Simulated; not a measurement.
# MoP (P-6m2): converging λ and the resistivity

Wanted: the sensitivity of the electron–phonon results for MoP (P-6m2) to each numerical setting, wrong inputs included. The first relaxation steps of the session are not shown, so no cell shown is the starting entry, unless a step says so.

Calculated with an electronic-structure code; DFT PBE, scalar-relativistic, plane waves, PAW.

**What experiment says.**

“Extremely high conductivity observed in the triple point topological metal MoP” (2019, pmc:6554310) reports for MoP, by specific heat (single crystal grown by chemical vapor transport): Sommerfeld coefficient γ (electronic specific heat coefficient) 2.37 mJ/(mol K²).

### 1. The cell after earlier relaxation steps

Symmetry: P-6m2, No. 187, hexagonal system. The conventional cell has a = 3.241 Å, b = 3.241 Å, c = 3.194 Å, α = 90.00°, β = 90.00°, γ = 120.00°. Nearest to Mo lie 6 P at 2.46 Å. P has 6 Mo at 2.46 Å nearest. Farther neighbours are not listed.

### 2. Tight relaxation

Residual forces and stress shift phonon frequencies, so the cell is relaxed again, with tight thresholds and the mesh and smearing of this input. Earlier relaxation steps are not shown.

File input.yaml:

```yaml
crystal:
  lattice:
    - [3.2413437326, 0.0, 0.0]
    - [-1.6206718663, 2.8070860149, 0.0]
    - [0.0, 0.0, 3.1941816377]
  atoms:
    - { symbol: Mo, position: [0.0, 0.0, 0.0] }
    - { symbol: P, position: [0.3333333333, 0.6666666667, 0.5] }
kpoints:
  mp_grid: { grid: [12, 12, 10] }
hamiltonian:
  xc: pbe
scf:
  occupations: { method: methfessel_paxton, width: 0.2 }
output:
  forces: true
  stress: true
  eigenvalues: true
relax:
  adjacent_minimum: "off"
  f_tol: 0.001
  max_steps: 60
  cell: { stress_tol: 0.01 }
```

Started as:

```console
$ dft run input.yaml --threads 4 --pin off --max-ram 10240MiB --backend cpu --events-out ev --progress --plain --runs-dir out
```

Numbers of over 12 decimals in the logs are rounded to 6 here.

Log:

```text
[the first part of the log is left out]
  E_hartree    = 359.782307
  E_xc         = -247.243227
  E_vxc        = -292.870137  (∫ρ·V_xc dr)
  E_paw        = -3770.779613  (= ΣΔE_a)
  E_vpaw       = -151.632988  (= ΣTr[D̂ρ^β])
  E_aug_tail   = 0.000053  (compensation charges beyond the density's cutoff)
  E_ewald      = -1712.815819
  E_smearing   = -0.000286  (= −TS)
  E_closure    = 0.000000  (closes the sum)
  Σ components = -5713.064883   (vs F -5713.064883, Δ=0.00e0)
--- Forces (eV/Å), atoms counted from 1 ---
  atom   1  Mo    -0.00000000    -0.00000000     0.00000000
  atom   2  P     -0.00000000    -0.00000000    -0.00000000
  max |Σ_I F_I| component: 2.31e-16 eV/Å
--- Stress (GPa, compression-positive) ---
        0.006767       0.000000       0.000000
        0.000000       0.006767      -0.000000
        0.000000      -0.000000       0.000353
  P = ⅓ Tr σ = 0.0046 GPa (0.046 kbar)
--- Band table (eV; the first three rows and the last of 114) ---
  k-point 0: bands = ["-44.1921", "-18.3336", "-18.1397", "-18.1397", "3.1661", "12.9098", "13.7208", "13.7208", "16.3397", "17.2810", "17.2810", "21.0788", "21.0788", "22.4816"]
  k-point 1: bands = ["-44.1903", "-18.3616", "-18.1373", "-18.1373", "3.3264", "12.7038", "13.7962", "13.7962", "16.2727", "16.8886", "16.8886", "21.3679", "21.3679", "22.6221"]
  k-point 2: bands = ["-44.1854", "-18.4343", "-18.1309", "-18.1309", "3.7846", "11.9771", "13.9993", "13.9993", "16.1462", "16.1462", "16.4485", "21.4572", "21.4572", "22.9925"]
  k-point 113: bands = ["-44.1400", "-18.5398", "-18.3384", "-18.3108", "6.2298", "10.2176", "11.3432", "13.7929", "15.7303", "18.5375", "20.2137", "21.1364", "21.2529", "21.8922"]
--- Relaxed structure (2 steps of the walk, 2 accepted, 1 SCFs on fresh bases) ---
  F+E_penalty+E_count = -5713.06488349 eV   max|allowed force component| = 1.041e-17 eV/Å   (the final SCF, on the basis selected at the relaxed cell)
  cell:  # Å, volume = 29.0602 Å³
    - [3.241187, 0, 0]
    - [-1.620594, 2.806950, 0]
    - [0, 0, 3.194183]
  atoms:
    - { symbol: Mo, position: [0, -3.700743415524895e-17, 0] }
    - { symbol: P, position: [0.333333, 0.666667, 0.5] }
```

Elapsed: 3.9 s, on 4 threads of Arm Neoverse V1, shared host; peak memory 0.38 GiB; 15 s of CPU time.

Little changed from the start: no atom moved by 0.005 Å and no cell edge by 0.1 %.

This step gave:

| Property | Result |
| --- | --- |
| pressure | 0.004629 GPa |
| volume per atom | 14.53 Å³ |
| metallic on mesh | yes |
| gap on the k-mesh | 0 eV |

The largest force is now zero by symmetry and the largest stress component 0.0068 GPa, small enough for phonons.

### 3. Coupling and resistivity: k mesh 12×12×10

The k mesh carries the ground state and the response; it alone departs from the middle rung (q 3×3×2, k 9×9×8, scattering 12×12×12, Methfessel–Paxton 0.2 eV or Gaussian 0.15 eV for a magnet, default cutoff).

File input.yaml:

```yaml
crystal:
  lattice:
    - [3.2411872066, 0.0, 0.0]
    - [-1.6205936033, 2.8069504594, 0.0]
    - [0.0, 0.0, 3.1941829959]
  atoms:
    - { symbol: Mo, position: [0.0, 0.0, 0.0] }
    - { symbol: P, position: [0.3333333333, 0.6666666667, 0.5] }
kpoints:
  mp_grid: { grid: [12, 12, 10] }
hamiltonian:
  xc: pbe
scf:
  occupations: { method: methfessel_paxton, width: 0.2 }
output:
  eigenvalues: true
phonons:
  method: dfpt
  qmesh: [3, 3, 2]
  temperatures: { t_max: 1000, t_step: 50 }
  qpath:
    path:
      - [[0.0, 0.0, 0.0], [0.5, 0.0, 0.0], [0.33333333, 0.33333333, 0.0], [0.0, 0.0, 0.0], [0.0, 0.0, 0.5], [0.5, 0.0, 0.5], [0.33333333, 0.33333333, 0.5], [0.0, 0.0, 0.5]]
      - [[0.5, 0.0, 0.5], [0.5, 0.0, 0.0]]
      - [[0.33333333, 0.33333333, 0.5], [0.33333333, 0.33333333, 0.0]]
    npoints: 10
  electrical_resistivity:
    mesh: [12, 12, 12]
    temperatures: [20.0, 50.0, 80.0, 100.0, 150.0, 200.0, 273.0, 300.0, 400.0, 500.0, 600.0, 800.0]
  superconductivity: { mesh: [12, 12, 12], eliashberg_equations: false }
```

Log:

```text
[...]
Crystal: 2 atoms, lattice volume = 29.060 Å³
Basis set: ecut = 420 eV, 575 PW (Γ), exchange–correlation on 48×48×48 points (8 copies of the dense FFT grid, shifted against one another)
Bands: 14, of which v1, the nominal top of the filled ones, is band 10 counted from 1 (9 counted from 0)
Symmetry: 12 space group operations
k-points: 114 of 1440 (time reversal used)
[...]
SCF iter   1: F=—  HF=-5713.063172 eV  |F-HF|=—  |Δ(HF+E_count)|=         —  Δρ=6.66e-3  dr2=5.07e-3  ethr=1.77e-3  ⟨swp⟩=5.0  Hψ=9121  notcnv=0
[...]
SCF iter   8: F=-5713.064883 eV  HF=-5713.064883 eV  |F-HF|=1.82e-12  |Δ(HF+E_count)|=    0.00e0  S|Δr|=    0.00e0  Δρ=2.99e-8  dr2=1.79e-13  ethr=1.00e-12  ⟨swp⟩=6.1  Hψ=6404  notcnv=0
SCF 1 converged in 8 iterations: F = -5713.064883 eV  dr2 = 1.79e-13
[...]
phonons: the bands overlap, so this run is a metal and interpolates without the dipole-dipole term. If the crystal is really an insulator or semiconductor, its LO-TO splitting is missing
NSCF: frozen V_eff on 114 k-points
WARN: eigensolver did not converge in 2 slots of this pass, the one above among them; of largest residual over every band (k=53): 1 band(s) unlocked (lowest unlocked band 13, counted from 0; max residual 3.61e-6 eV among the unlocked bands, 3.61e-6 eV over every band); of lowest unlocked band (k=17): band 13
[...]
DFPT response loops at q = (0, 0, 0) (fractional): preconditioner auto → Kerker (q_TF=auto, 2.542 Å⁻¹) (partly filled bands, converged f_vac=0.000); β = 1.00, the filter's whole step (`scf.mixing.beta` (0.50) is not read by the response loops under this deck's `scf.mixing.preconditioner`; to damp them name `kerker` or `kerker_dos`, under which they read `scf.mixing.beta`, and type it under 1.00, their step now; both keys bind the ground state too); Broyden in place of MSR1
[...]
SCF iter   1: F=—  HF=-5713.063172 eV  |F-HF|=—  |Δ(HF+E_count)|=         —  Δρ=6.66e-3  dr2=5.07e-3  ethr=1.77e-3  ⟨swp⟩=5.0  Hψ=9121  notcnv=0
[...]
SCF iter   8: F=-5713.064883 eV  HF=-5713.064883 eV  |F-HF|=3.64e-12  |Δ(HF+E_count)|=    0.00e0  S|Δr|=    0.00e0  Δρ=2.97e-8  dr2=1.77e-13  ethr=1.00e-12  ⟨swp⟩=2.5  Hψ=3225  notcnv=0
SCF 2 converged in 8 iterations: F = -5713.064883 eV  dr2 = 1.77e-13
[...]
SCF converged after 8 iterations
Stability not checked: this state was not tested for a lower state beside it, because cold or Methfessel-Paxton smearing, or corrected tetrahedra, fill the levels in a way that the test cannot read (fill_not_monotonic; see scf.lower_state_search)
Free energy (F): -5713.064883 eV
[...]
Internal energy: -5713.064598 eV  (E = F + TS)
E sigma→0 (E₀):  -5713.064812 eV
Entropy (-TS):   -0.000286 eV (-0.143 meV/atom)
Fermi energy:    17.008324 eV
[...]
--- Band table (eV; the first three rows and the last of 114) ---
  k-point 0: bands = [... 6 lower, 13.7208, 13.7208, 16.3397, 17.2810, 17.2810, 21.0788, 21.0788, 22.4816]
  k-point 1: bands = [... 6 lower, 13.7962, 13.7962, 16.2727, 16.8886, 16.8886, 21.3679, 21.3679, 22.6221]
  k-point 2: bands = [... 6 lower, 13.9993, 13.9993, 16.1462, 16.1462, 16.4485, 21.4572, 21.4572, 22.9925]
  k-point 113: bands = [... 6 lower, 11.3432, 13.7929, 15.7303, 18.5375, 20.2137, 21.1364, 21.2529, 21.8922]
--- Phonons (Γ-DFPT): 4 representative perturbations + reference (Σ response iterations 16) ---
  ASR residual: 1.463e-5 → 0.000e0 eV/Å²; symmetrization residual: 1.142e-7 eV/Å²
  ASR residual per site (eV/Å²): 1.46e-5 8.71e-6
  Γ frequencies (cm⁻¹): 0.00 0.00 0.00 388.95 396.49 396.49
--- Phonons (arbitrary-q DFPT): 6 irreducible q on the 3×3×2 mesh ---
  q = [0.0000, 0.0000, 0.0000] (star 1, of the zone-centre solve; hermiticity 1.69e-8, symmetrization 1.13e-14): -0.00 0.00 0.00 388.95 396.49 396.49
  q = [0.0000, 0.0000, -0.5000] (star 1, 4 solved perturbations in 744 linear systems a pass and spin channel, the states on 258 of 1440 k-point pairs; hermiticity 1.30e-13, symmetrization 9.10e-14): 193.18 193.18 278.53 293.26 293.26 434.83
  q = [0.0000, 0.3333, 0.0000] (star 6, 6 solved perturbations on 468 of 1440 k-point pairs; hermiticity 2.65e-8, symmetrization 1.05e-14): 115.54 165.52 206.84 349.87 378.77 429.01
[...]
sum rule: each row above includes the acoustic sum rule's correction from the zone centre's row sums; it moved no ω² by more than (0.28 cm⁻¹)²
  mesh force constants: q→R imaginary residual 0.00e0; ASR residual 1.463e-5 → 0.000e0 eV/Å²; symmetrization residual 1.421e-14 eV/Å²
  interpolated dispersion: 93 rows × 6 modes
  density of states and harmonic sums: on the 24×24×20 q-mesh, interpolated from the force constants of a 3×3×2 supercell (no non-analytic term)
  largest difference from the sums on the solved wave vectors: F 2.98e-2 eV, S 4.41e-5 and C_V 1.43e-5 eV/K
  zero-point energy: 0.104285 eV/cell   skipped modes (ω ≤ 0): 3   left out of the sums: 4.34e-5 of the cell's modes: C_V's classical limit lies that fraction below 3 k_B per atom; for a crystal, a wire or a layer, F and S can be off by more, and a phonons.interpolated_qmesh denser along its periods is the remedy for the sampling
--- Electrical resistivity: potentials and phonons of a 3×3×2 supercell ---
  scattering by harmonic phonons alone, with no dipole-dipole term; scattering by other electrons, impurities, surfaces and spin disorder is left out, and so is spin–orbit coupling
  the resistivity is that of a variational response, whose dependence on the energy is improved iteratively
  at the Fermi level of each mesh (of a tensor a third of its trace):
           mesh   spin    states/(eV spin)  plasma energy (eV)         λ      λ_tr    ħω_log (meV)
       12×12×12                     0.3988              5.3634    0.2642    0.3099          28.061
          6×6×6                     0.3873              4.9115    0.2321    0.2903          27.900
          3×3×3                     0.6752              4.9443    0.3278    0.4252          29.102
  resistivity on the deck's mesh, µΩ·cm:
     T (K)       trace/3  mesh converged            xx            yy            zz    lowest order   relaxation time
     20.00     6.8691e-4              no     6.3427e-4     6.3427e-4     7.9220e-4       1.5955e-3         1.6537e-3
     50.00     1.4376e-1              no     1.6087e-1     1.6087e-1     1.0955e-1       2.5595e-1         1.5565e-1
     80.00     8.4139e-1              no     9.6523e-1     9.6523e-1     5.9370e-1        1.1779e0         8.3705e-1
    100.00      1.5899e0              no      1.8265e0      1.8265e0      1.1167e0        2.0215e0          1.5428e0
    150.00      3.9341e0              no      4.4872e0      4.4872e0      2.8278e0        4.4453e0          3.7349e0
    200.00      6.4727e0              no      7.3260e0      7.3260e0      4.7660e0        6.9875e0          6.1205e0
    273.00      1.0128e1              no      1.1382e1      1.1382e1      7.6214e0        1.0661e1          9.5729e0
    300.00      1.1448e1              no      1.2842e1      1.2842e1      8.6614e0        1.1998e1          1.0822e1
    400.00      1.6218e1              no      1.8104e1      1.8104e1      1.2445e1        1.6861e1          1.5339e1
    500.00      2.0859e1              no      2.3204e1      2.3204e1      1.6168e1        2.1626e1          1.9736e1
    600.00      2.5419e1              no      2.8189e1      2.8189e1      1.9879e1        2.6331e1          2.4058e1
    800.00      3.4408e1              no      3.7934e1      3.7934e1      2.7357e1        3.5636e1          3.2587e1
  mean free path at 20 K (of a tensor a third of its trace): 217196 nm by what each carries, 174954 by the Fermi surface alone
  Hall coefficient in a weak field at 20 K (a third of the trace): -1.454e-11 m³/C (how far it moves between the two finest meshes is not known); by each state's relaxation time: -7.870e-11 m³/C; by a constant relaxation time: -4.352e-11 m³/C
[...]
the resistivity times a path that all electrons share, by the Fermi surface of the deck's mesh alone (a third of the trace): 1.169e-15 Ω·m²
  not converged in the mesh (λ; λ_tr; the resistivity at 20 K by 33.56 %; the resistivity at 50 K by 47.07 %; the resistivity at 80 K by 60.50 %; the resistivity at 100 K by 62.23 %; the resistivity at 150 K by 62.30 %; the resistivity at 200 K by 62.49 %; the resistivity at 273 K by 63.82 %; the resistivity at 300 K by 64.34 %; the resistivity at 400 K by 66.15 %; the resistivity at 500 K by 67.05 %; the resistivity [...]
  vibrations of 18 cells: unjudged by the run; compare a larger repeat
  the changes of the potential over all sites missed a rigid shift's by 0.00 % (the site terms' by 0.00 %)
  between the force constants' wavevectors the phonons are obtained by Fourier interpolation alone: along a vector of fewer than three repeats the shortest translation of the supercell is 6.388 Å, and under 7.500 Å the phonon self-energy is left out by default: enlarge phonons.supercell (under dfpt, phonons.qmesh)
--- Superconductivity: potentials and phonons of a 3×3×2 supercell ---
  pairing by harmonic phonons, in the closed forms alone; spin fluctuations are left out, and so is spin–orbit coupling
           mesh         λ    ħω_log (meV)  μ* declared at (meV)
       12×12×12    0.2642          28.061               32.829
          6×6×6    0.2321          27.900               32.453
          3×3×3    0.3278          29.102               33.396
  λ by the species' shares of the modes' patterns: Mo 0.1657, P 0.0984
  transition temperature on the deck's mesh (K), isotropic and anisotropic, restricted to the Fermi surface (FSR) and over the full bandwidth (FBW), and the last with the density of states resolved in a narrower window:
        μ*   McMillan   Allen–Dynes      iso. FSR      iso. FBW    aniso. FSR    aniso. FBW  narrow window
      0.08      0.125         0.126             -             -             -             -              -
      0.10      0.037         0.037             -             -             -             -              -
      0.12      0.007         0.007             -             -             -             -              -
      0.13      0.002         0.002             -             -             -             -              -
      0.14      0.001         0.001             -             -             -             -              -
      0.16      0.000         0.000             -             -             -             -              -
      0.20      0.000         0.000             -             -             -             -              -
  not judged without the Eliashberg equations: between neighbouring meshes, the two finest first, λ moves by 12.15 % and 41.23 %
  vibrations of 18 cells: unjudged by the run; compare a larger repeat
[...]
```

Elapsed: 2 min, on 4 threads; peak memory 0.77 GiB; 7.9 min of CPU time.

Numbers from this step:

```yaml
zero_point_energy: 0.1043 eV/cell
share_of_imaginary_modes_in_the_plain_interpolation_between_solved_wavevectors: 0
highest_frequency_solved_or_plainly_interpolated: 435.9 cm⁻¹
debye_temperature_second_moment: 554 K
resistivity_at_300_k: 11.45 μΩ cm, mean of the axes
coupling_constant_lambda: 0.2642
density_of_states_at_the_fermi_level: 0.3988 states/eV a spin and cell
log_mean_phonon_energy_omega_log: 28.06 meV
transport_coupling_constant_lambda_tr: 0.3036, 0.3036, 0.3225 (xx, yy, zz)
drude_plasma_energy: 4.985, 4.985, 6.049 eV (xx, yy, zz)
resistivity_times_mean_free_path: 13.05, 13.05, 8.984 × 10⁻¹⁶ Ω m² (xx, yy, zz)
second_moment_phonon_energy_omega: 32.83 meV
coupling_lambda_by_branch: 0.0818, 0.0571, 0.0395, 0.0283, 0.0232, 0.0343 (branches by rank of frequency)
```

Solved on the 3×3×2 mesh alone; all other wavevectors are interpolated. The phonon branches at the labelled points (cm⁻¹):

| point | branch 1 | branch 2 | branch 3 | branch 4 | branch 5 | branch 6 |
| --- | --- | --- | --- | --- | --- | --- |
| Γ | 0 | 0 | 0 | 389 | 396 | 396 |
| halfway | 96 | 135 | 172 | 363 | 387 | 420 |
| M | 132 | 192 | 235 | 336 | 367 | 436 |
| halfway | 152 | 196 | 226 | 334 | 370 | 425 |
| K | 177 | 201 | 213 | 332 | 372 | 414 |
| halfway | 114 | 150 | 185 | 357 | 386 | 421 |
| Γ | 0 | 0 | 0 | 389 | 396 | 396 |
| halfway | 112 | 112 | 196 | 358 | 358 | 413 |
| A | 193 | 193 | 278 | 293 | 293 | 435 |
| halfway | 177 | 207 | 248 | 312 | 349 | 412 |
| L | 178 | 216 | 242 | 334 | 385 | 388 |
| halfway | 180 | 218 | 240 | 349 | 383 | 387 |
| H | 183 | 220 | 239 | 367 | 378 | 385 |
| halfway | 175 | 210 | 244 | 322 | 356 | 407 |
| A | 193 | 193 | 278 | 293 | 293 | 435 |
| jump to L | 178 | 216 | 242 | 334 | 385 | 388 |
| halfway | 174 | 198 | 233 | 354 | 364 | 408 |
| M | 132 | 192 | 235 | 336 | 367 | 436 |
| jump to H | 183 | 220 | 239 | 367 | 378 | 385 |
| halfway | 195 | 200 | 230 | 361 | 370 | 391 |
| K | 177 | 201 | 213 | 332 | 372 | 414 |

The phonon branches as a text plot (rows in cm⁻¹):

```
    427 |   *******  ***       ******             ***    **
    409 | **       **   ***   *      *          **     **      **
    390 |****          *******        **********     **    ****
    372 |  * ********** **    *       **   *****      ** ********
    354 |   **         *             *     *  * *      **     *
    336 |     *********        *    *  ****    * **  **  **    **
    318 |                       *  * **         ** *
    300 |                        ****             ***
    282 |                        **                 *
    263 |                       *  *              **
    245 |                           **************   ***   **
    227 |     *****            *           ***          **** **
    209 |    *     ****             *******   *****  *  *   ** **
    191 |     ***** ****         ***       ***    *** ** *******
    173 |   **     **           *   *******   ****   *          *
    154 |        **  ****     *                         *
    136 |  **  **              *                         **
    118 |  * **        ***   *
    100 |   *           **
     82 | **             **   *
     64 | *               *  *
     45 |**               * *
     27 |*                  *
      9 |                  *
         Γ     M   K       Γ     A      L   H      A|L   M|H    K
```

The Eliashberg function α²F has structure finer than the step of the table below, so its rows give means over 2 meV, whole bins alone (the curve runs from 0.211 to 53.8 meV). Peaks (meV: height): α²F 21.7: 0.329, 24.7: 0.222, 26.8: 0.219, 45.8: 0.309, 50.0: 0.266; α²F tr 21.7: 0.473, 24.7: 0.299, 26.8: 0.307, 45.8: 0.370, 50.0: 0.305.

Table of Eliashberg function α²F by phonon energy; means over each step:

| phonon energy (meV) | α²F | α²F tr |
| --- | --- | --- |
| 2 | 6.4e-6 | 0 |
| 4 | 1.8e-4 | 1.8e-5 |
| 6 | 8.8e-4 | 1.9e-4 |
| 8 | 0.00199 | 7.6e-4 |
| 10 | 0.00418 | 0.00241 |
| 12 | 0.00799 | 0.00596 |
| 14 | 0.0151 | 0.0130 |
| 16 | 0.0321 | 0.0309 |
| 18 | 0.0593 | 0.0633 |
| 20 | 0.110 | 0.134 |
| 22 | 0.260 | 0.362 |
| 24 | 0.170 | 0.223 |
| 26 | 0.147 | 0.204 |
| 28 | 0.128 | 0.168 |
| 30 | 0.0572 | 0.0686 |
| 32 | 0.00564 | 0.00638 |
| 34 | 0.00114 | 8.3e-4 |
| 36 | 1.1e-4 | 8.1e-5 |
| 38 | 0.00329 | 0.00212 |
| 40 | 0.0173 | 0.0142 |
| 42 | 0.101 | 0.103 |
| 44 | 0.169 | 0.182 |
| 46 | 0.224 | 0.260 |
| 48 | 0.101 | 0.109 |
| 50 | 0.199 | 0.211 |
| 52 | 0.168 | 0.110 |

Resistivity, by row:

| T (K) | ρ_xx (μΩ cm) | ρ_yy | ρ_zz | ρ by Ziman's lowest order, mean | ρ by relaxation times, mean | within 2 % of the coarser mesh |
| --- | --- | --- | --- | --- | --- | --- |
| 20 | 6.34e-4 | 6.34e-4 | 7.92e-4 | 0.001596 | 0.001654 | no |
| 50 | 0.1609 | 0.1609 | 0.1095 | 0.2559 | 0.1557 | no |
| 80 | 0.9652 | 0.9652 | 0.5937 | 1.178 | 0.8371 | no |
| 100 | 1.827 | 1.827 | 1.117 | 2.021 | 1.543 | no |
| 150 | 4.487 | 4.487 | 2.828 | 4.445 | 3.735 | no |
| 200 | 7.326 | 7.326 | 4.766 | 6.987 | 6.121 | no |
| 273 | 11.38 | 11.38 | 7.621 | 10.66 | 9.573 | no |
| 300 | 12.84 | 12.84 | 8.661 | 12 | 10.82 | no |
| 400 | 18.1 | 18.1 | 12.45 | 16.86 | 15.34 | no |
| 500 | 23.2 | 23.2 | 16.17 | 21.63 | 19.74 | no |
| 600 | 28.19 | 28.19 | 19.88 | 26.33 | 24.06 | no |
| 800 | 37.93 | 37.93 | 27.36 | 35.64 | 32.59 | no |

(Part 1 of 8 ends here.)

[Logs are printed without paths, hosts, clocks, repeated set-up lines and the standing remarks that a program may print on its own settings, such as how far it seeks lower states.]

[Hosts, paths, dates, database ids (printed as entryN), source tags and the programs' standing remarks are cut or masked in the printed files.]
